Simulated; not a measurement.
# AlN (F-43m): Br_N, q = +1, part 2 of 2

Wanted: the geometry of Br_N at charge +1 in AlN (F-43m), and the states that it brings. We take a cell of 54 host atoms with 1 N taken out and 1 Br put in.

Plane-wave PAW DFT, r2SCAN; relaxation and single points of a defect supercell at fixed charge in a uniform background.

So far: Starting point; Relaxing the atoms, r2SCAN.

### 3. Single point

Level of this step: plane-wave PAW DFT, r2SCAN; single point of a charged defect supercell on the structure relaxed with r2SCAN; PAW set soft_1.

Defect states can disperse in a cell of this size, so the energy is taken again at a 2×2×2 shifted mesh, on the relaxed structure. This run also reports how far each state near the gap is spread, and the spin density at the nuclei.

The sampling is now a 2×2×2 shifted mesh.

Input file qp1_M1.point/input.yaml:

```yaml
crystal:
  checkpoint: "../qp1_M1.relax.run"
  host: checkpoint
total_charge: 1
basis:
  ecutwfc: 500
  xc_grid: 2
hamiltonian:
  xc: r2scan
  pseudopotentials: { kind: paw, paw: { folder: soft_1 } }
kpoints:
  mp_grid: { grid: [2, 2, 2], shift: [0.5, 0.5, 0.5] }
magnetization:
  spin_polarized: true
  initial_magnetization: 1
  spin_locking: { lock_magnetization: hard }
scf:
  occupations: { method: fermi_dirac, width: 0.01 }
  max_iter: 60
output:
  forces: true
  eigenvalues: true
  charged_corrections:
    epsilon: 4.64
    static_epsilon: 8.51
    defect_position: [0.416667, 0.416667, 0.416667]
  eigenstates: { localisation: true }
  populations: true
  efg: {}
checkpoint:
  read: "../qp1_M1.relax.run"
  write: "../qp1_M1.point.run"
  compress: false
  write_wavefunctions: false
  write_every: 100000
```

On the command line:

```
$ dft run input.yaml --threads 4 --pin off --max-ram 7536MiB --backend cpu --events-out ev --progress --plain --runs-dir out
```

Numbers of over 12 decimals in the logs are rounded to 6 here.

The program printed:

```text
[...]
crystal.checkpoint: the structure is that of <dir>, a `relax` run, at its step 13: its result, under r2scan at a charge of 1 e; 54 atoms read, 0 with a starting moment; crystal.structure_sha256 for this input is
[...]
Crystal: 54 atoms, lattice volume = 563.102 Å³
Basis set: ecut = 500 eV, 14331 PW (Γ), exchange–correlation on 144×144×144 points (8 copies of the dense FFT grid, shifted against one another)
Bands: 163, of which v1, the nominal top of the filled ones, is band 109 counted from 1 (108 counted from 0)
Symmetry: 1 space group operations
[...]
k-points: 4 of 8 (time reversal used)
[...]
Stability of the state it starts from, as read at its close in the collinear treatment: not read, because the mixer in use, unlike msr1, does not test its closes by its own steps (another_mixer); its run was given moments
Starting moments: Σ|m| = 1 μB on 54 of 54 sites; this step starts from the density that it was given
[...]
SCF iter  11: F=-27478.570394 eV  HF=-27478.570394 eV  |F-HF|=1.87e-9  |Δ(HF+E_count)|=   5.21e-9  Δρ=6.16e-7 (↑6.16e-7 ↓6.08e-7)  dr2=6.04e-9  dr2_τ=6.71e-11  dr2_m=1.41e-10  M=1.000 μB ∫|m|=1.078 μB  ethr=1.36e-11  ⟨swp⟩=2.6  Hψ=2630  notcnv=0
SCF 1 converged in 11 iterations: F = -27478.570394 eV  dr2 = 6.04e-9
[...]
this state was not tested for a lower state beside it, because the mixer in use, unlike msr1, does not test its closes by its own steps (another_mixer; see scf.mixing.algorithm and scf.lower_state_search)
SCF converged after 11 iterations
Magnetization: 1.0000 μB (109.0000 up, 108.0000 down)
Absolute magnetization: 1.0825 μB (∫|ρ↑−ρ↓|, with the PAW one-centre terms)
[...]
Per-site moments (μB) at R_I (Å): [(0.00119067, 0.775944), (0.028360, 0.767433), (0.00184977, 0.767433), [... 51 left out ...]
Free energy (F): -27478.570394 eV
[...]
Internal energy: -27478.570394 eV  (E = F + TS)
E sigma→0 (E₀):  -27478.570394 eV
Fermi energy:    10.687130 (↑ 10.832001, ↓ 9.040106) eV
[...]
--- Forces (eV/Å), atoms counted from 1 ---
  atom   1  Al     0.01430533     0.01431820     0.02652217
  atom   2  N     -0.07903684    -0.07770886     0.06354159
  [... 7 atoms left out ...]
  atom  10  N      0.02471756    -0.04488357    -0.05077504
  [... 1 atom left out ...]
  atom  12  N     -0.05652624     0.04736153    -0.05998092
  [... 3 atoms left out ...]
  atom  16  N     -0.00675389    -0.01042112    -0.10101782
  [... 5 atoms left out ...]
  atom  22  N     -0.04537426     0.02441967    -0.05084710
  [... 4 atoms left out ...]
  atom  27  Al     0.01885201     0.01828298     0.03591072
  atom  28  Br     0.02027580     0.02023992    -0.00534285
  atom  29  Al    -0.13942680    -0.13892442     0.19574314
  [... 3 atoms left out ...]
  atom  33  Al     0.06381724     0.03015487     0.05067065
  atom  34  N     -0.04304984    -0.01827881    -0.06961621
  [... 10 atoms left out ...]
  atom  45  Al     0.03061472     0.06412712     0.05062518
  [... 9 atoms left out ...]
  max |Σ_I F_I| component: 1.44e-2 eV/Å
--- PAW observables at the nuclei: V_zz in 10²¹ V/m², potentials from the cell's mean, atoms counted from 1 ---
  [... 18 lines on atoms farther from the defect left out ...]
  atom  10  N  V_zz =    +0.996545   η = 0.7741   by run symmetry: allowed
            electrostatic potential = -516.879527 V   contact ρ = 1410.999487 e/Å³   contact ρ_s (e/Å³): all electrons +0.041704, valence +0.040717
  [... 2 lines on atoms farther from the defect left out ...]
  atom  12  N  V_zz =    -0.933049   η = 0.7974   by run symmetry: allowed
[...]
atom  16  N  V_zz =    +0.972073   η = 0.8143   by run symmetry: allowed
[...]
atom  22  N  V_zz =    +0.996132   η = 0.7746   by run symmetry: allowed
[...]
atom  27  Al V_zz =    +7.107465   η = 0.0828   by run symmetry: allowed
[...]
atom  28  Br V_zz =    -1.681319   η = 0.0223   by run symmetry: allowed
[...]
atom  29  Al V_zz =    +3.965917   η = 0.0333   by run symmetry: allowed
[...]
atom  33  Al V_zz =    +6.987481   η = 0.0987   by run symmetry: allowed
[...]
atom  34  N  V_zz =    +0.967394   η = 0.7655   by run symmetry: allowed
[...]
atom  45  Al V_zz =    +6.989422   η = 0.0992   by run symmetry: allowed
[...]
--- Charged-cell corrections in eV (Makov–Payne, q = +1.000 e, ε = 4.640 of the electrons, 8.510 with the ions) ---
[...]
E_corr1          = +0.542727  (monopole, q²α_M/2εL)
  F Makov-Payne    = n/a  (the rows are of the electrons' constant alone; dft place-levels tells what screens the charge)
[...]
--- Band table (eV; the first three rows and the last of 8) ---
[...]
[... further k-points left out ...]
--- Löwdin populations: 54 sites ---
  site symbol       q [e]    m [muB]
     0     Al      1.8781     0.0087
     1      N      6.0291     0.0373
  [... 7 atoms left out ...]
     9      N      6.0513     0.0017
  [... 1 atom left out ...]
    11      N      6.0570     0.0392
  [... 3 atoms left out ...]
    15      N      6.0516     0.0013
  [... 5 atoms left out ...]
    21      N      6.0513     0.0017
  [... 4 atoms left out ...]
    26     Al      1.9524     0.0063
    27     Br      6.7057     0.0051
    28     Al      2.0896     0.2243
  [... 3 atoms left out ...]
    32     Al      1.9529     0.0067
    33      N      6.0509     0.0013
  [... 10 atoms left out ...]
    44     Al      1.9529     0.0067
  [... 9 atoms left out ...]
  spilling = 0.008479 (of n_electrons = 217.000000)
```

Run time: 1.9 min. Hardware: 4 threads of Arm Neoverse V1, shared host; peak memory 3 GiB.

The column dr2 measures how far the density is from self-consistency, as an energy; F and HF (Harris–Foulkes) agree once it is small.

Under r2SCAN at a 2×2×2 shifted mesh the largest force component on this structure is 0.20 eV/Å, so it isn't at rest in these settings.

From eigenstates.tsv, first k-point; energies on the run's zero. The participation number counts the atoms that a state is spread over, of 54; bands count from 0.

| spin | band | energy (eV) | occupation | participation | largest share on | share |
| --- | --- | --- | --- | --- | --- | --- |
| down | 102 | 6.633 | 1.00 | 28.9 | N26 | 0.06 |
| down | 103 | 6.641 | 1.00 | 28.7 | N24 | 0.06 |
| down | 104 | 6.731 | 1.00 | 26.1 | N32 | 0.09 |
| down | 105 | 6.731 | 1.00 | 26.1 | N12 | 0.09 |
| down | 106 | 6.924 | 1.00 | 32.2 | N52 | 0.05 |
| down | 107 | 6.944 | 1.00 | 28.7 | N50 | 0.05 |
| down | 108 | 11.649 | 0.00 | 35.3 | Al27 | 0.07 |
| down | 109 | 11.844 | 0.00 | 38.1 | Al29 | 0.07 |
| down | 110 | 11.913 | 0.00 | 38.4 | Al33 | 0.06 |
| down | 111 | 12.231 | 0.00 | 42.1 | Al27 | 0.07 |
| down | 112 | 12.618 | 0.00 | 41.9 | Br28 | 0.06 |
| up | 103 | 6.625 | 1.00 | 31.1 | N36 | 0.06 |
| up | 104 | 6.714 | 1.00 | 28.4 | N32 | 0.08 |
| up | 105 | 6.715 | 1.00 | 28.6 | N12 | 0.07 |
| up | 106 | 6.912 | 1.00 | 31.0 | N52 | 0.06 |
| up | 107 | 6.928 | 1.00 | 28.4 | N36 | 0.06 |
| up | 108 | 10.193 | 1.00 | 11.6 | Al29 | 0.21 |
| up | 109 | 11.677 | 0.00 | 34.5 | Al27 | 0.06 |
| up | 110 | 11.864 | 0.00 | 37.7 | Al33 | 0.06 |
| up | 111 | 12.122 | 0.00 | 37.4 | Al27 | 0.08 |
| up | 112 | 12.482 | 0.00 | 44.2 | Br28 | 0.06 |
| up | 113 | 12.677 | 0.00 | 37.7 | Br28 | 0.07 |

Under r2SCAN at the first k-point of a 2×2×2 shifted mesh, the highest filled state is spin up, spread over 12 of 54 atoms, and the lowest empty one, 1.46 eV above it, is spin down, spread over 35 of 54 atoms.

Valence electrons by atom (Löwdin), nearest atoms first, with the excess over far atoms of the same element, which can also hold differences between inequivalent host sites (the log counts sites from 0):

| atom | distance from the centre (Å) | electrons | excess |
| --- | --- | --- | --- |
| Br28 | 0.06 | 6.706 | - |
| Al33 | 2.29 | 1.953 | 0.055 |
| Al45 | 2.30 | 1.953 | 0.055 |
| Al27 | 2.31 | 1.952 | 0.054 |
| Al29 | 2.45 | 2.090 | 0.192 |
| N10 | 3.11 | 6.051 | 0.012 |
| N16 | 3.11 | 6.052 | 0.013 |
| N22 | 3.11 | 6.051 | 0.012 |

The atoms' spheres hold 0.27 of the 1 μB, none over 0.04 μB.

Isotropic hyperfine couplings from the contact spin densities (Fermi contact term with core polarisation, no dipolar part), the largest:

| atom | isotope | distance from the centre (Å) | contact spin density (e/Å³) | A (MHz) |
| --- | --- | --- | --- | --- |
| Al29 | 27Al | 2.45 | 1.04 | 179.7 |
| Br28 | 79Br | 0.06 | 0.174 | 28.9 |
| N30 | 14N | 3.12 | 0.411 | 19.7 |
| N12 | 14N | 3.11 | 0.407 | 19.5 |
| N24 | 14N | 3.12 | 0.407 | 19.5 |
| N2 | 14N | 5.32 | 0.351 | 16.8 |
| N8 | 14N | 5.32 | 0.349 | 16.7 |
| N20 | 14N | 5.32 | 0.348 | 16.7 |
| Al3 | 27Al | 4.75 | 0.0455 | 7.9 |
| Al17 | 27Al | 3.63 | 0.0408 | 7.1 |

From the caveats of place-levels on the r2SCAN run of this state at a 2×2×2 shifted mesh, each cut to its opening words:

- charge +1 (1 μB): it parts from the run at its places by a charge that spreads by about 2.6 Å along one vector (1.3 Å or more is wide), by its potential at epsilon 4.64, taken [...]
- charge +1 (1 μB): its alignment with the host at atomic sites is doubtful: the mean over the far sites moves by -0.0765 eV from their farther parts to their nearer, more than [...]
- charge +1 (1 μB): flagged: stability check not made

### 4. What came out

| Property | Result |
| --- | --- |
| charge | +1 |
| total moment | 1.00 μB, locked in the input |
| energy gained in the first finished relaxation of this state as set up | 13.87 eV, from the randomly displaced start |
| largest displacement from the ideal sites | 0.55 Å |
| neighbours of Br28 | Al 2.32, Al 2.32, Al 2.32, Al 2.39, N 3.07, N 3.07, N 3.08, N 3.11, N 3.11, N 3.11, N 3.11, N 3.12, N 3.12 Å |
| move of Br28 off its site | 0.05 Å |
| highest filled state at the first k-point | spin up, spread over 12 of 54 atoms |
| lowest empty state at the first k-point | 1.46 eV above it, spin down, spread over 35 of 54 atoms |

In words: At charge +1 the cell relaxes by 13.87 eV from its start (a figure that depends in part on that start) in its first finished relaxation; after the last one (r2SCAN) atoms stand up to 0.55 Å from the ideal sites; at the first k-point the highest filled state is spread over 12 of 54 atoms and the lowest empty one lies 1.46 eV above it. place-levels (r2SCAN) holds charge +1 at 1 μB, and puts (+2/+1) at 3.12 eV and (+1/0) at 3.77 eV above the valence top, with a gap of 3.92 eV. The energy fell by 13.865 eV from the randomly displaced start; against the sites as typed, Al29 ends farthest off, by 0.55 Å, once the mean shift is taken out. Against a neutral run at the same places, place-levels reads the difference in charge as wide (2.59 Å where it is widest against the cell, wide from 1.31 Å); the carrier so read can be that of either run. Under r2SCAN the spin or a carrier reads as spread out; as far as it is, those hyperfine couplings shrink as the cell grows and aren't those of a centre alone. Keep in mind: r2SCAN makes the gap too small and tends to spread out bound carriers; force components of up to 0.20 eV/Å remain in a run at the final settings.

[Logs are printed without paths, hosts, clocks, repeated set-up lines and the standing remarks that a program may print on its own settings, such as how far it seeks lower states.]

[Hosts, paths, dates, database ids (printed as entryN), source tags and the programs' standing remarks are cut or masked in the printed files.]

[A defect's name tells the site on which it was built; relaxed atoms can leave that site.]

[For some hosts the program warned that the k-mesh of the response run may be too coarse for force constants and the static dielectric constant; such warnings are not shown here.]
